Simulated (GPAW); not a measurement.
# A GW chain in GPAW: WO3 (P4/nmm)

Aim: the G0W0 gap of WO3 (P4/nmm) on LDA, step by step.

Calculated with GPAW 26.7.0; LDA and many-body steps on it, plane waves.

The database entry behind the starting cell lists a temperature of 1200 K, so it need not match the best structure at ambient conditions.

## Step 1: Starting point

Symmetry: P4/nmm, No. 129, tetragonal system. The conventional cell has a = 5.303 Å, b = 5.303 Å, c = 3.935 Å, α = 90.00°, β = 90.00°, γ = 90.00°. Nearest to W lie 6 O at 1.73 to 2.21 Å. Nearest to O lie 2 W at 1.89 Å. Nearest to O lie 2 W at 1.73 to 2.21 Å. Farther neighbours and most contacts between anions are not listed.

The cell and positions come from the Crystallography Open Database and are kept as given unless a step says otherwise. Spin-orbit coupling is left out unless a step names it.

## Step 2: Ground state

This step: GPAW 26.7.0; DFT, LDA, plane waves, PAW.

The ground-state density comes first.

Contents of run.py:

```python
import json
import numpy as np
from gpaw.mpi import world
from ase import Atoms
from gpaw import GPAW, PW, FermiDirac

atoms = Atoms(['W', 'W', 'O', 'O', 'O', 'O', 'O', 'O'],
    cell=[[5.3031000000, 0.0000000000, 0.0000000000],
      [0.0000000000, 5.3031000000, 0.0000000000],
      [0.0000000000, 0.0000000000, 3.9348000000]],
    scaled_positions=[[0.5000000000, 0.0000000000, 0.9336000000],
      [0.0000000000, 0.5000000000, 0.0664000000],
      [0.2500000000, 0.7500000000, 0.0000000000],
      [0.7500000000, 0.7500000000, 0.0000000000],
      [0.7500000000, 0.2500000000, 0.0000000000],
      [0.2500000000, 0.2500000000, 0.0000000000],
      [0.5000000000, 0.0000000000, 0.4940000000],
      [0.0000000000, 0.5000000000, 0.5060000000]],
    pbc=(True, True, True))
calc = GPAW(mode=PW(600),
    xc='LDA',
    kpts={'size': (4, 4, 6), 'gamma': True},
    occupations=FermiDirac(0.001),
    nbands=-10,
    convergence={'density': 1e-6, 'bands': -3},
    maxiter=100,
    txt='gs.txt')
atoms.calc = calc
res = {'energy': atoms.get_potential_energy()}
kpts = calc.get_ibz_k_points()
res['kpts'] = kpts
res['eigenvalues'] = [calc.get_eigenvalues(kpt=k) for k in range(len(kpts))]
res['n_electrons'] = calc.get_number_of_electrons()
calc.write('gs.gpw')

if world.rank == 0:
    with open('result.json', 'w') as f:
        json.dump(res, f, default=lambda x: x.tolist())
```

Command:

```sh
$ mpirun -n 4 gpaw python run.py
```

Numbers of over 12 decimals in the logs are rounded to 6 here.

The log of the run:

```text
__  _  _
 | _ |_)|_||  |
 |__||  | ||/\| - 26.7.0

Input parameters:
  mode=PW(ecut=600.0),
  convergence={'density': 1e-06, 'bands': -3},
  kpts=MonkhorstPack(size=(4, 4, 6), gamma=True),
  maxiter=100,
  nbands=-10,
  occupations=Occupations(name='fermi-dirac', width=0.001, fixmagmom=False),
  xc=XC(name='LDA')
  [... matrices ...]
Diagonalizing LCAO Hamiltonian
Converting LCAO to pw mode
    .------------.
   /|            |
  / |            |
 *  |   W        |
 | O|            |
 |  .------------.
 | W  O O    O  /
 |/  O     O   /
 *------------*

Atoms  # Å, Bohr magnetons
|   | symbol |        x |        y |        z |    initial magnetic moments |
| 0 |      W | 2.651550 | 0.000000 | 3.673529 | ( 0.0000,  0.0000,  0.0000) |
| 1 |      W | 0.000000 | 2.651550 | 0.261271 | ( 0.0000,  0.0000,  0.0000) |
| 2 |      O | 1.325775 | 3.977325 | 0.000000 | ( 0.0000,  0.0000,  0.0000) |
| 3 |      O | 3.977325 | 3.977325 | 0.000000 | ( 0.0000,  0.0000,  0.0000) |
| 4 |      O | 3.977325 | 1.325775 | 0.000000 | ( 0.0000,  0.0000,  0.0000) |
| 5 |      O | 1.325775 | 1.325775 | 0.000000 | ( 0.0000,  0.0000,  0.0000) |
| 6 |      O | 2.651550 | 0.000000 | 1.943791 | ( 0.0000,  0.0000,  0.0000) |
| 7 |      O | 0.000000 | 2.651550 | 1.991009 | ( 0.0000,  0.0000,  0.0000) |

Unit cell  # Å
| periodic |        x |        y |        z |  lengths |    angles |
|      yes | 5.303100 | 0.000000 | 0.000000 | 5.303100 | 90.000000 |
|      yes | 0.000000 | 5.303100 | 0.000000 | 5.303100 | 90.000000 |
|      yes | 0.000000 | 0.000000 | 3.934800 | 3.934800 | 90.000000 |

Number of symmetries: 8
Symmetry operations  # r_c * U_cc + t_c -> r_c
|   | kind |            matrix            |
| 0 |  E   |  1, 0, 0,  0, 1, 0,  0, 0, 1 |
| 1 |  σ   |  1, 0, 0,  0,-1, 0,  0, 0, 1 |
| 2 |  C2  |  0, 1, 0,  1, 0, 0,  0, 0,-1 |
| 3 |  S4  |  0, 1, 0, -1, 0, 0,  0, 0,-1 |
| 4 |  S4  |  0,-1, 0,  1, 0, 0,  0, 0,-1 |
| 5 |  C2  |  0,-1, 0, -1, 0, 0,  0, 0,-1 |
| 6 |  σ   | -1, 0, 0,  0, 1, 0,  0, 0, 1 |
| 7 |  C2  | -1, 0, 0,  0,-1, 0,  0, 0, 1 |

BZ-sampling:
  Number of BZ points: 96
  Number of IBZ points: 24

  Monkhorst-Pack size: [4, 4, 6]
  Monkhorst-Pack shift: [0.125, 0.125, 0.083333]

K-points  # in reciprocal-cell coordinates
|     |                                coordinates |     weight |
|   0 | (  0.00000000,   0.00000000,   0.00000000) | 0.01041667 |
|   1 | (  0.00000000,   0.00000000,   0.16666667) | 0.02083333 |
|   2 | (  0.00000000,   0.00000000,   0.33333333) | 0.02083333 |
|   3 | (  0.00000000,   0.00000000,   0.50000000) | 0.01041667 |
|   4 | (  0.25000000,   0.00000000,   0.00000000) | 0.04166667 |
|   5 | (  0.25000000,   0.00000000,   0.16666667) | 0.08333333 |
|   6 | (  0.25000000,   0.00000000,   0.33333333) | 0.08333333 |
|   7 | (  0.25000000,   0.00000000,   0.50000000) | 0.04166667 |
|   8 | (  0.25000000,   0.25000000,   0.00000000) | 0.04166667 |
|   9 | (  0.25000000,   0.25000000,   0.16666667) | 0.08333333 |
| ... |                                            |            |
|  23 | (  0.50000000,   0.50000000,   0.50000000) | 0.01041667 |

Plane wave coefficients: 3712
Cutoff: 600.0 eV

Spin-components: 1 (collinear spins)
Bands:           42
Projectors:      42
Spin-degeneracy: 2
Datatype:        complex128

  Storage: CPU
  Wave functions: 59_270_400 bytes (14_817_600 per core)
  Projectors: 39_513_600 bytes (9_878_400 per core)
  [... matrices ...]
Parallelization:
  kpt:    4
  domain: 1
  band:   1

Density:
  Valence electrons: 64.0
  Components: 1
  Grid points: [30 30 24]
  Charge: 0.0  # |e|

Potential:
  Grid points: [30 30 24]

species:
  W:
    name:    Tungsten
    Z:       74.0
    valence: 14
    core:    60
    charge:  0.0  # [|e|]
    compensation charges:
      type: gauss
      rc: 0.40  # [Å]
      lmax: 2
    cutoffs:
      filter: 2.36  # [Å]
      core: 3.02  # [Å]
    projectors
    | kind |    occ | energy [eV] | rcut [Å] |
    |   5s |  2.000 |     -79.053 |    1.344 |
    |   6s |  2.000 |      -5.886 |    1.344 |
    |   5p |  6.000 |     -43.417 |    1.355 |
    |   6p |  0.000 |      -1.469 |    1.355 |
    |   5d |  4.000 |      -4.693 |    1.228 |
    |    d |        |      22.518 |    1.228 |

    Using partial waves for W as LCAO basis

  O:
    name:    Oxygen
    Z:       8.0
    valence: 6
    core:    2
    charge:  0.0  # [|e|]
    compensation charges:
      type: gauss
      rc: 0.21  # [Å]
      lmax: 2
    cutoffs:
      filter: 1.17  # [Å]
      core: 0.83  # [Å]
    projectors
    | kind |    occ | energy [eV] | rcut [Å] |
    |   2s |  2.000 |     -23.752 |    0.688 |
    |   2p |  4.000 |      -9.195 |    0.598 |
    |    s |        |       3.459 |    0.688 |
    |    p |        |      18.016 |    0.598 |
    |    d |        |       0.000 |    0.619 |

    Using partial waves for O as LCAO basis

Reference energy: -889199.660838  # eV

eigensolver:
  PPCG
  Converge bands: -3
  niter=2

density mixing:
  MSR1-Mixer
  Pratt-step length: 0.05
  Maximum mixing coefficient: 0.75
  Old densities: 10
  SVD Regularization: 0.005
  Good broyden scale: 1.0
  Trust region scale: 1.0
  Backstep threshold: 4.0
  History deletion threshold: 6.0
  Fourier metric: weight=20.0, sigma=0.015

occupation numbers:
  Fermi-Dirac:
    width: 0.0010  # eV

poisson solver:
  ecut: 4800.0  # eV

xc functional:
  name: None

Initialization done in: 1.594 s

convergence criteria:
- Maximum integral of absolute [dens]ity change: 1e-06 electrons / valence electron
- Maximum [total energy] change in last 3 cyles: 0.0005 eV / valence electron
- Maximum integral of absolute [eigenst]ate change: 4e-08 eV^2 / valence electron
maximum number of iterations: 100

SCF iterations
|iter     |     time |      energy | eigst |  dens |
|iter:   1|  |  -90.960968 | +0.38 |       |
|iter:   2|  |  -87.185704 | -0.81 | -0.77 |
|iter:   3|  |  -78.964832 | +0.14 | -0.84 |
|iter:   4|  |  -78.807151 | -1.50 | -1.52 |
|iter:   5|  |  -78.760333 | -1.97 | -1.74 |
|iter:   6|  |  -78.755918 | -2.69 | -2.44 |
|iter:   7|  |  -78.755206c| -3.26 | -2.91 |
|iter:   8|  |  -78.755176c| -3.66 | -3.23 |
|iter:   9|  |  -78.755176c| -3.98 | -3.91 |
|iter:  10|  |  -78.755176c| -4.26 | -4.37 |
|iter:  11|  |  -78.755176c| -4.51 | -5.13 |
|iter:  12|  |  -78.755176c| -4.70 | -5.77 |
|iter:  13|  |  -78.755176c| -4.88 | -6.47c|
|iter:  14|  |  -78.755176c| -5.03 | -7.27c|
|iter:  15|  |  -78.755176c| -5.24 | -8.06c|
|iter:  16|  |  -78.755176c| -5.43 | -8.63c|
|iter:  17|  |  -78.755176c| -5.64 | -9.06c|
|iter:  18|  |  -78.755176c| -5.79 | -9.46c|
|iter:  19|  |  -78.755176c| -5.97 | -9.60c|
|iter:  20|  |  -78.755176c| -6.12 |-10.05c|
|iter:  21|  |  -78.755176c| -6.31 |-10.06c|
|iter:  22|  |  -78.755176c| -6.47 |-10.24c|
|iter:  23|  |  -78.755176c| -6.63 |-10.41c|
|iter:  24|  |  -78.755176c| -6.73 |-10.65c|
|iter:  25|  |  -78.755176c| -6.90 |-10.44c|
|iter:  26|  |  -78.755176c| -7.09 |-10.67c|
|iter:  27|  |  -78.755176c| -7.23 |-10.49c|
|iter:  28|  |  -78.755176c| -7.39 |-10.73c|
|iter:  29|  |  -78.755176c| -7.51c|-10.58c|

Converged in 29 steps
SCF loop duration: 31.612 s (1.090 s/step)
Energy contributions relative to reference atoms: (reference = -889199.660838)
  [... matrices ...]
Energy contributions:
  Kinetic:          53.055499
  Coulomb:         -68.175225
  Zero:              0.776769
  External:          0.000000
  Xc:              -64.412219
  Entropy:          -0.000000
  Spinorbit:         0.000000
  ----------------------------
  Free energy:     -78.755176
  Extrapolated:    -78.755176

dipole moment: (-34.900073, -34.900073, -44.030353)  # |e|*Ang

Fermi level: 2.961
Eigenvalues  # (at kpt = [0.000, 0.000, 0.000])
| band index |      eig [eV] | occ [0-2] |
|          0 |       -71.646 |     2.000 |
|        ... |               |           |
|         24 |         0.209 |     2.000 |
|         25 |         1.205 |     2.000 |
|         26 |         1.205 |     2.000 |
|         27 |         1.281 |     2.000 |
|         28 |         1.640 |     2.000 |
|         29 |         1.712 |     2.000 |
|         30 |         1.712 |     2.000 |
|         31 |         2.892 |     2.000 |
|         32 |         3.386 |     0.000 |
[...]
|         36 |         7.862 |     0.000 |
|         37 |         7.862 |     0.000 |
|         38 |         8.291 |     0.000 |
|         39 |         8.482 |     0.000 |
|        ... |               |           |
|         41 |         9.693 |     0.000 |

Gap: 0.483 eV
Transition (v -> c):
  (s=0, k=3, n=31, [0.00, 0.00, 0.50]) -> (s=0, k=0, n=32, [0.00, 0.00, 0.00])
Direct/indirect transitions are different
Direct gap: 0.495 eV
Transition at: (s=0, k=0, n=31, [0.00, 0.00, 0.00])
# Writing to gs.gpw (mode='')
  [... matrices ...]
```

Wall time 35 s (4 MPI ranks of Arm Neoverse V2, shared host); peak memory 0.89 GiB; 2.3 min of CPU time.

This step gave:

```yaml
total_energy: -78.7552 eV
gap: 0.4828 eV
k_of_the_valence_top: 0, 0, 0.5
k_of_the_conduction_bottom: 0, 0, 0
least_direct_gap: 0.4948 eV
```

The gap is indirect, with the least direct gap 0.012 eV higher.

## Step 3: Empty states on the mesh, 2×2×4 mesh, 382 bands

The sums over transitions need many empty states on a uniform mesh; this step solves for them.

Contents of run.py:

```python
import json
import numpy as np
from gpaw.mpi import world
from gpaw import GPAW

calc = GPAW('gs.gpw').fixed_density(kpts={'size': (2, 2, 4), 'gamma': True},
    parallel={'domain': 1, 'band': 1},
    txt='nscf.txt')
calc.diagonalize_full_hamiltonian(nbands=382)
calc.write('full.gpw', mode='all')
res = {}
kpts = calc.get_ibz_k_points()
res['kpts'] = kpts
res['eigenvalues'] = [calc.get_eigenvalues(kpt=k) for k in range(len(kpts))]
res['n_electrons'] = calc.get_number_of_electrons()

if world.rank == 0:
    with open('result.json', 'w') as f:
        json.dump(res, f, default=lambda x: x.tolist())
```

Command:

```sh
$ mpirun -n 4 gpaw python run.py
```

The log of the run:

```text
Diagonalizing LCAO Hamiltonian
Converting LCAO to pw mode
convergence criteria:
- Maximum integral of absolute [eigenst]ate change: 4e-08 eV^2 / valence electron
maximum number of iterations: 100

SCF iterations
|iter     |     time |      energy | eigst |  dens |
|iter:   1|  |             | +0.46 |       |
|iter:   2|  |             | -0.90 |       |
|iter:   3|  |             | -1.80 |       |
[...]
|iter:  21|  |             | -7.01 |       |
|iter:  22|  |             | -7.17 |       |
|iter:  23|  |             | -7.74c|       |
SCF steps: 23
  __  _  _
 | _ |_)|_||  |
 |__||  | ||/\| - 26.7.0

Input parameters:
  mode=PW(ecut=600.0),
  convergence={'density': 1e-06, 'bands': -3},
  gpts=array([30, 30, 24]),
  kpts=MonkhorstPack(size=(2, 2, 4), gamma=True),
  maxiter=100,
  nbands=42,
  occupations=Occupations(name='fermi-dirac', width=0.001, fixmagmom=False),
  parallel={'domain': 1, 'band': 1},
  xc=XC(name='LDA')
Matrix size: 3704x3704
# Writing to full.gpw (mode='all')
  [... matrices ...]

timing:  # [seconds]
  Total: 108.632  # ━━━━━━━━━━━━━━━━━━━━━━━━━━━━━━━━━━━━━━━━━━━━━━━━━━━━━━━━━
```

Elapsed: 2 min, on 4 MPI ranks; peak memory 5.2 GiB.

This step gave:

```
gap                                                           : 0.4828 eV
k of the valence top                                          : 0, 0, 0.5
k of the conduction bottom                                    : 0, 0, 0
least direct gap                                              : 0.4948 eV
k points computed                                             : 9
lowest point of the top converged band, above the valence top : 118.1640 eV
```

On this mesh the gap is 0.483 eV.

## Step 4: Screening and self-energy, 2×2×4 mesh, 173 bands, screening to 78 eV

G0W0 replaces the xc potential by the self-energy, built once from these orbitals. Only a window of levels is corrected, while the sums run over the empty bands that the input names.

This step: G0W0 on LDA, plane waves, PAW.

Contents of run.py:

```python
import json
import numpy as np
from gpaw.mpi import world
from gpaw.response.g0w0 import G0W0

gw = G0W0('full.gpw',
    filename='gw',
    kpts=[0, 2],
    bands=(30, 34),
    ecut=78,
    nbands=173,
    integrate_gamma='WS',
    ppa=True)
gw.calculate()
res = {mode: {k: v for k, v in r.items() if k != 'sigma_eskwn'}
       for mode, r in gw.all_results.items()}

if world.rank == 0:
    with open('result.json', 'w') as f:
        json.dump(res, f, default=lambda x: x.tolist())
```

Command:

```sh
$ mpirun -n 4 gpaw python run.py
```

The log of the run:

```text
Using integrator: PointIntegrator
FrequencyGridDescriptor(from 0.000+0.000j to 0.000+27.211j eV, 2 points)
Nonperiodic BCs:  [False False False]
Using integrator: PointIntegrator
FrequencyGridDescriptor(from 0.000+0.000j to 0.000+27.211j eV, 2 points)
Nonperiodic BCs:  [False False False]
  ___  _ _ _
 |   || | | |
 | | || | | |
 |__ ||_____|
 |___|

BZ k-points: Symmetries present (total): 8

  [... matrices ...]
16 k-points: 2 x 2 x 4 Monkhorst-Pack grid + [1/4,1/4,1/8]
9 k-points in the irreducible part of the Brillouin zone
       k-points in crystal coordinates                weights
   0:     0.00000000    0.00000000    0.00000000          1/16
   1:     0.00000000    0.00000000    0.25000000          2/16
   2:     0.00000000    0.00000000    0.50000000          1/16
   3:     0.50000000    0.00000000    0.00000000          2/16
   4:     0.50000000    0.00000000    0.25000000          4/16
   5:     0.50000000    0.00000000    0.50000000          2/16
   6:     0.50000000    0.50000000    0.00000000          1/16
   7:     0.50000000    0.50000000    0.25000000          2/16
   8:     0.50000000    0.50000000    0.50000000          1/16

Distributing spins, k-points and bands (1 x 2 x 4) over 4 processes
Number of blocks: 1

Quasi particle states:
k-points (IBZ indices): [0, 2]
Band range: (30, 34)
  [... matrices ...]
Computational parameters:
Plane wave cut-off: 78 eV
Number of bands: 173
Coulomb cutoff: None
Broadening: 0.1 eV

fxc modes: GW
Kernel: RPA
Using Godby-Needs plasmon-pole approximation:
  Fitting energy: i*E0, E0 = 1.000 Hartree
Summing all q:

Calculating screened Coulomb potential
No Coulomb truncation
FrequencyGridDescriptor(from 0.000+0.000j to 0.000+27.211j eV, 2 points)
Removing empty qpoint cache files...

Calculating chi0 body with:
    Ground state adapter containing:
    Number of spins: 1
    Number of kpoints: 16
    Number of irreducible kpoints: 9
    Number of completely occupied states: 32
    Number of partially occupied states: 32
    Occupied states memory: 10.546875 M / cpu

    Linear response parametrization:
    q_c: [0.0, 0.0, 0.0]
    Number of frequency points: 2
    Planewave cutoff: 78.0
    Number of bands: 173
    Number of planewaves: 161
    Broadening (eta): 1e-06
    comm.size: 4
    kncomm.size: 4
    blockcomm.size: 1

    Memory estimate of potentially large arrays:
        chi0_wGG: 0.791046 M / cpu
Integrating chi0 body.

Symmetries of q_c:
    Direct symmetries (Uq -> q): 8
    Indirect symmetries (TUq -> q): 8
In total 16 allowed symmetries.

  [... matrices ...]
9 groups of equivalent kpoints. 43.75% reduction.

Integral kind: response function
Integrating chi0 head and wings.

Symmetries of q_c:
    Direct symmetries (Uq -> q): 8
    Indirect symmetries (TUq -> q): 8
In total 16 allowed symmetries.

  [... matrices ...]
9 groups of equivalent kpoints. 43.75% reduction.

Integral kind: response function wings

Calculating chi0 body with:
    Ground state adapter containing:
    Number of spins: 1
    Number of kpoints: 16
    Number of irreducible kpoints: 9
    Number of completely occupied states: 32
    Number of partially occupied states: 32
    Occupied states memory: 10.546875 M / cpu

    Linear response parametrization:
[... the further q-points ...]

Results:
f:      Occupation numbers
eps:     KS-eigenvalues [eV]
vxc:     KS vxc [eV]
exx:     Exact exchange [eV]
sigma:   Self-energies [eV]
dsigma:  Self-energy derivatives
Z:       Renormalization factors
qp:      QP-energies [eV]

k-point 0 (0): (0.000, 0.000, 0.000)                GW
band       f     eps     vxc     exx   sigma  dsigma       Z      qp
                                                                   GW
  30   1.000   1.712 -21.137 -26.019   5.005  -0.321   0.757   1.805
  31   1.000   2.892 -21.675 -26.626   5.178  -0.324   0.755   3.063
  32   0.000   3.386 -20.522 -14.987  -3.680  -0.229   0.814   4.896
  33   0.000   4.409 -20.579 -15.528  -3.182  -0.238   0.808   5.919

k-point 1 (2): (0.000, 0.000, 0.500)                GW
band       f     eps     vxc     exx   sigma  dsigma       Z      qp
                                                                   GW
  30   1.000   2.531 -21.526 -26.208   4.918  -0.326   0.754   2.709
  31   1.000   2.904 -21.690 -26.643   5.180  -0.324   0.755   3.075
  32   0.000   3.400 -20.498 -14.952  -3.692  -0.229   0.814   4.909
  33   0.000   6.751 -23.043 -17.274  -3.471  -0.278   0.782   8.548
```

It took 51 s on 4 MPI ranks; peak memory 1.6 GiB.

Numbers from this step:

| Quantity | Value |
| --- | --- |
| G0W0 gap on the points computed | 1.821 eV |
| least direct G0W0 gap on the computed points | 1.833 eV |
| Z at the valence top | 0.7551 |
| Z at the conduction bottom | 0.8137 |
| starting gap on the mesh | 0.4828 eV |
| k of the valence top | 0, 0, 0.5 |
| k of the conduction bottom | 0, 0, 0 |

The gap on the mesh goes from 0.48 eV to 1.82 eV, a correction of +1.34 eV.

Limits: finite bands, cutoff and mesh; no spin-orbit coupling; coarse k mesh. v1 is the top filled band, c1 the lowest empty one. The levels before and after the correction (eV, zero at the valence-band top of each column):

```tsv
	conduction bottom	valence top
Kohn-Sham	0.48	0.00
G0W0	1.82	0.00
```

```tsv
	level	energy (eV)
Kohn-Sham	Γ v2	-1.192
Kohn-Sham	Γ v1	-0.012
Kohn-Sham	Γ c1	0.483
Kohn-Sham	Γ c2	1.506
Kohn-Sham	(0 0 0.5) v2	-0.372
Kohn-Sham	(0 0 0.5) v1	0.000
Kohn-Sham	(0 0 0.5) c1	0.496
Kohn-Sham	(0 0 0.5) c2	3.847
G0W0	Γ v2	-1.270
G0W0	Γ v1	-0.012
G0W0	Γ c1	1.821
G0W0	Γ c2	2.845
G0W0	(0 0 0.5) v2	-0.366
G0W0	(0 0 0.5) v1	0.000
G0W0	(0 0 0.5) c1	1.834
G0W0	(0 0 0.5) c2	5.473
```

## Step 5: Where the time went

Times are wall times on 4 MPI ranks of Arm Neoverse V2, shared host, good to a factor of about two.

```tsv
step	time	share	memory (GiB)
ground state	35 s	17 %	0.89
empty states on the mesh	2 min	59 %	5.2
screening and self-energy	51 s	25 %	1.6
```

## Step 6: What came out

```
LDA gap              : 0.48 eV, indirect (only 12 meV under the direct gap)
G0W0 gap on the mesh : 1.82 eV
GW settings          : 2×2×4 mesh, 173 bands, screening to 78 eV, Godby-Needs plasmon pole
known limits         : not at the basis limit; no spin-orbit coupling; coarse k mesh
```

In words: G0W0 moves the gap on the mesh from 0.48 eV to 1.82 eV (+1.34 eV), with Z of 0.76 and 0.81 at the edges. Only 2 of the mesh's irreducible points were corrected, so a valley elsewhere could overtake. The dearest step here is «empty states on the mesh». Bands and cutoff are finite, so the gap is not at the basis limit. The miss can reach some tenths of an eV and take either sign; the mesh is an error of its own. These stock PAW sets were not made for GW; the filled d or f shell of W lies in the frozen core, which bears on start and correction. In the G0W0 run levels were corrected at 2 k points alone, so a gap called «on the mesh» is the least over those, and an edge elsewhere would be missed. The 2×2×4 mesh is coarse for this cell, which bears on the long-range parts of exchange and screening. The many-body steps are scalar-relativistic: spin-orbit coupling is not in them.

[Paths, hosts, dates, memory and timing lines, banners, echoed tables and standing remarks are left out of the program output.]

[Logs are printed without paths, hosts, clocks, repeated set-up lines and the standing remarks that a program may print on its own settings, such as how far it seeks lower states.]

[Runs of the session that timed out or met a known fault of the program may be left out.]

[Hosts, paths, dates, database ids (printed as entryN), source tags and the programs' standing remarks are cut or masked in the printed files.]
